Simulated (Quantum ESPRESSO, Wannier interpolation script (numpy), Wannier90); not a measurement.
# FeNi: anisotropy of the anomalous Hall effect, part 2 of 2

The moments of FeNi are set along different axes. Does the Hall vector follow them, and does its size change?

Quantum ESPRESSO and Wannier90; PBE, plane waves, spinors with spin–orbit coupling; Wannier interpolation.

So far. Step 6 (Berry-phase sums): On the meshes from coarse to fine the spin Hall component z:xy at 200 K reads 121, 114 and 116 (hbar/e) S/cm. The last step changes it by about 2 %, so at the Fermi energy the sum has settled for this model. Step 7 (Self-consistent run, Quantum ESPRESSO): The run ends ferromagnetic, in the typed pattern.

**8. Wannier90**

Level of this step: PBE plane-wave DFT on spinors with spin-orbit coupling, PseudoDojo norm-conserving fully relativistic potentials; Wannier functions (Wannier90).

Wannier90 is run for this member, with no localisation steps.

File w.win:

```
num_wann = 36
num_bands = 74
exclude_bands = 1-16
dis_win_max = 69.92
dis_froz_max = 21.01
dis_num_iter = 100
dis_conv_tol = 1e-7
dis_mix_ratio = 0.8
num_iter = 0
conv_tol = 1e-6
conv_window = 4
num_print_cycles = 50
guiding_centres = true
spinors = true
spn_formatted = true
write_u_matrices = true
begin projections
f=0.000000,0.000000,0.000000:s;p;d
f=0.500000,0.500000,0.500000:s;p;d
end projections
begin unit_cell_cart
ang
 2.53300000 0.00000000 0.00000000
 0.00000000 2.53300000 0.00000000
 0.00000000 0.00000000 3.58200000
end unit_cell_cart
begin atoms_frac
Fe 0.00000000 0.00000000 0.00000000
Ni 0.50000000 0.50000000 0.50000000
end atoms_frac
mp_grid = 5 5 4
begin kpoints
 0.0000000000 0.0000000000 0.0000000000
 0.0000000000 0.0000000000 0.2500000000
 0.0000000000 0.0000000000 0.5000000000
 ... (the rest of the uniform mesh)
end kpoints
```

On the command line:

```bash
> OMP_NUM_THREADS=1 mpirun -n 4 wannier90.x w > wannier90.out
```

The log of the run:

```text
[excerpt: banners, tables of k-points and intermediate centres left out]
                                    SYSTEM
                                    ------
                              Lattice Vectors (Ang)
                    a_1     2.533000   0.000000   0.000000
                    a_2     0.000000   2.533000   0.000000
                    a_3     0.000000   0.000000   3.582000
                   Unit Cell Volume:      22.98243  (Ang^3)
                        Reciprocal-Space Vectors (Ang^-1)
                    b_1     2.480531   0.000000   0.000000
[...]
 All done: wannier90 exiting
```

Numbers from this step:

| Quantity | Value |
| --- | --- |
| gauge-invariant spread | 18.65 Å² |
| diagonal spread | 7.52e-6 Å² |
| off-diagonal spread | 15.68 Å² |
| total spread | 34.32 Å² |

Interpolated by postw90 (geninterp) along a path through the zone, the model misses the run's bands near the Fermi energy by 19 meV r.m.s. (247 meV at most).

**9. Berry-phase sums**

The same sums are made on Wannier90's model.

File berry.in:

```
seed = w
model = wannier90
reduce_mesh = true
fermi_energy = 18.00554
temperature = 200
threads = 4
electrons = 18
moments = 2.784 -0.000 0.000  0.711 -0.000 0.000
meshes = 30 30 24  65 65 52  95 95 76
outer_window = 9.05 69.92
frozen_window = 9.05 21.01
broadening = 0.1
plane = -0.0 -0.5 -0.5  0 1 0  0 0 1
plane_points = 61
node_window = 0.2
node_mesh = 14
```

On the command line:

```bash
> python berry.py berry.in
```

The log of the run:

```text
Wannier interpolation of Berry-phase quantities

 bands 74, functions 36, k-points 100 (5 5 4), neighbours 6
 states in the outer window: 64 to 72; frozen: 20 to 24
 subspace: Omega_I = 18.6465 A^2 [...]; least singular value of the projections 2.65e-01; [...]; share on the trial orbitals 0.9796
 total spread 34.3238 A^2
   n      centre (A)                     spread (A^2)
   1    0.0000    0.0000    0.0000     1.6180
   2    0.0000    0.0000    0.0000     1.6180
   3    0.0000    0.0000    0.0000     1.5608
   4    0.0000    0.0000    0.0000     1.5608
   5    0.0000    0.0000    0.0000     1.5332
   6    0.0000    0.0000    0.0000     1.5332
[...]
sums are averaged over 8 operations of the point group (4 with time reversal)
 Fermi level of the model for 18 electrons at 200 K: 18.0686 eV (+63 meV from the typed one)
 model ready after 17 s

 anomalous Hall conductivity at the Fermi level (S/cm)
   mesh            T = 0: yz          zx          xy    |  T: yz          zx          xy       seconds   points summed
   30   30   24       -287.2         0.0         0.0  |      -230.7         0.0         0.0      15.0     21600
   65   65   52       -216.5         0.0         0.0  |      -229.9         0.0         0.0      22.1     34300
   95   95   76       -267.5         0.0         0.0  |      -262.6         0.0         0.0      55.9    100000
 mesh 30 30 24: spin Hall z:xy x:yz y:zx     340.4      35.7     129.9; orbital    1259.4    1823.3    1539.3; Nernst  -0.154   0.000   0.000
 mesh 65 65 52: spin Hall z:xy x:yz y:zx     161.2      64.5     162.8; orbital    1282.7    1833.2    1541.4; Nernst   0.138   0.000   0.000
 mesh 95 95 76: spin Hall z:xy x:yz y:zx     140.5      59.8     172.5; orbital    1283.9    1817.4    1537.1; Nernst  -0.365   0.000   0.000
 largest part removed by the averaging on the shifted mesh 30 30 24 (noise of model and mesh): ahc 1, shc 52, ohc 5

 at the Fermi level, T = 200 K: states below 18.000, density of states 1.316 /eV a cell
 anomalous Nernst conductivity yz zx xy (A/(m K)):    -0.365     0.000     0.000
 plasma energies xx yy zz (eV):    6.630    6.641    6.238
 spin moment of the model (muB):    3.358    0.000    0.000
 orbital moment about the atoms (muB):   0.1064   0.0000   0.0000
 spin Hall conductivity ((hbar/e) S/cm); rows current, columns field
   x         0.0        0.0        0.0
             0.0        0.0       59.8
             0.0      -64.5        0.0
   y         0.0        0.0     -312.5
             0.0        0.0        0.0
           172.5        0.0        0.0
   z         0.0      140.5        0.0
          -178.7        0.0        0.0
             0.0        0.0        0.0
 orbital (atom-centred) Hall conductivity ((hbar/e) S/cm); rows current, columns field
   x         0.0        0.0        0.0
             0.0        0.0     1817.4
             0.0    -1536.7        0.0
   y         0.0        0.0    -1728.7
             0.0        0.0        0.0
          1537.1        0.0        0.0
   z         0.0     1283.9        0.0
         -1292.1        0.0        0.0
             0.0        0.0        0.0
[...]
curvature map on 61 x 61 points: largest |Omega| x y z (A^2)      461.1        0.0        0.0

 touching points of neighbouring bands within 0.2 eV: 7 found (5 s; the search isn't exhaustive)
    k (fractional)              lower band  E-EF (eV)  Chern number
   0.5000  -0.1352   0.0208       17      -0.034 line or unresolved
   0.4388   0.1575   0.0000       17       0.072       +1
   0.3801  -0.2980   0.1965       17       0.111 line or unresolved
  -0.3801   0.2980   0.1965       17       0.111 line or unresolved
  -0.3801  -0.2980   0.1965       17       0.111 line or unresolved
   0.3801   0.2980  -0.1965       17       0.111 line or unresolved
   0.3801   0.2980   0.1965       17       0.111 line or unresolved

 done after 118 s
```

Wall time 2 min (4 threads); peak memory 0.45 GiB.

Counting electrons on the dense mesh moves the Fermi energy by +63 meV from the typed one; the mesh and smearing of the self-consistent run and the miss of the model all enter. All sums of the script use the moved value.

The model follows the run's bands within 1.5 eV of the Fermi energy to 19 meV r.m.s. and 247 meV at worst, inside the 50 and 400 meV that were set as limits.

On the meshes from coarse to fine the Hall conductivity along the spin axis at 200 K reads -231, -230 and -263 S/cm. The last step changes it by about 12 %, so the sum is not converged.

On the meshes from coarse to fine the spin Hall component x:yz at 200 K reads 36, 64 and 60 (hbar/e) S/cm. The last step changes it by about 8 %.

T = 200 K, mesh [95, 95, 76]. The anomalous Hall conductivity, yz by shift of the Fermi energy, zero at the neutral filling:

```tsv
shift of the Fermi energy (eV)	anomalous Hall conductivity, yz (S/cm)
-1.50	805
-1.35	13.9
-1.20	-851
-1.05	-835
-0.95	-1235
-0.80	-133
-0.65	-287
-0.50	-26.6
-0.35	-378
-0.20	-301
-0.05	-287
0.00	-263
0.05	-233
0.20	-140
0.35	-256
0.50	-771
0.65	-336
0.80	-429
0.95	-213
1.05	54.4
1.20	380
1.35	92.8
1.50	388
```

T = 200 K, mesh [95, 95, 76]. Spin Hall conductivity, x:yz against shift of the Fermi energy, zero at the neutral filling:

```tsv
shift of the Fermi energy (eV)	spin Hall conductivity, x:yz ((hbar/e) S/cm)
-1.50	147
-1.35	170
-1.20	577
-1.05	1006
-0.95	922
-0.80	943
-0.65	544
-0.50	362
-0.35	214
-0.20	104
-0.05	65.4
0.00	59.8
0.05	57
0.20	45.9
0.35	34.7
0.50	-198
0.65	11.3
0.80	-28
0.95	-69.3
1.05	61
1.20	222
1.35	111
1.50	262
```

**10. The runs together**

```tsv
run	Hall conductivity along the spin axis (S/cm)	miss along the path near the Fermi energy, r.m.s. (eV)	Hall vector (S/cm)
spin along (0.00, 0.00, 1.00)	-154	0.0191	(0, 0, -154)
spin along (1.00, 0.00, 0.00)	-263	0.0187	(-263, 0, 0)
```

**11. What came out**

```yaml
hall_conductivity_along_the_spin_axis_spin_along_0p00_0p00_1p00: -154 S/cm
hall_conductivity_along_the_spin_axis_spin_along_1p00_0p00_0p00: -263 S/cm, in doubt
```

In words: The part along the spin axis is -154 and -263 S/cm for the axes in turn, a spread of 41 % of the largest, against a last mesh step of up to 33 S/cm. In doubt for spin along (0.00, 0.00, 1.00): the spin Hall value (on the coarsest mesh the averaging over the point group removed a part that isn't small against it). In doubt for spin along (1.00, 0.00, 0.00): the Hall value (not converged in the mesh) and the spin Hall value (on the coarsest mesh the averaging over the point group removed a part that isn't small against it). The free energy is lowest for spin along (0.00, 0.00, 1.00), by 0.11 meV a cell; on these meshes that difference is a rough guide at best. Only the intrinsic part is computed; wherever there are carriers, scattering adds side-jump and skew parts of either sign. The typed magnetic state was kept; it was not shown to be the lowest, and a real sample may order otherwise.

[Logs and program files are shortened in this print: banners, set-up blocks, solver, clock and traceback lines can be left out without a mark of their own.]

[Logs are printed without paths, hosts, clocks, repeated set-up lines and the standing remarks that a program may print on its own settings, such as how far it seeks lower states.]

[Hosts, paths, dates, database ids (printed as entryN), source tags and the programs' standing remarks are cut or masked in the printed files.]

[Where a cell is said to come from a database of computed structures, the database is the Materials Project.]

[Lattice constants of own cells that a recipe calls measured were typed without a cited source.]

[This study's Quantum ESPRESSO runs used version 7.5.]
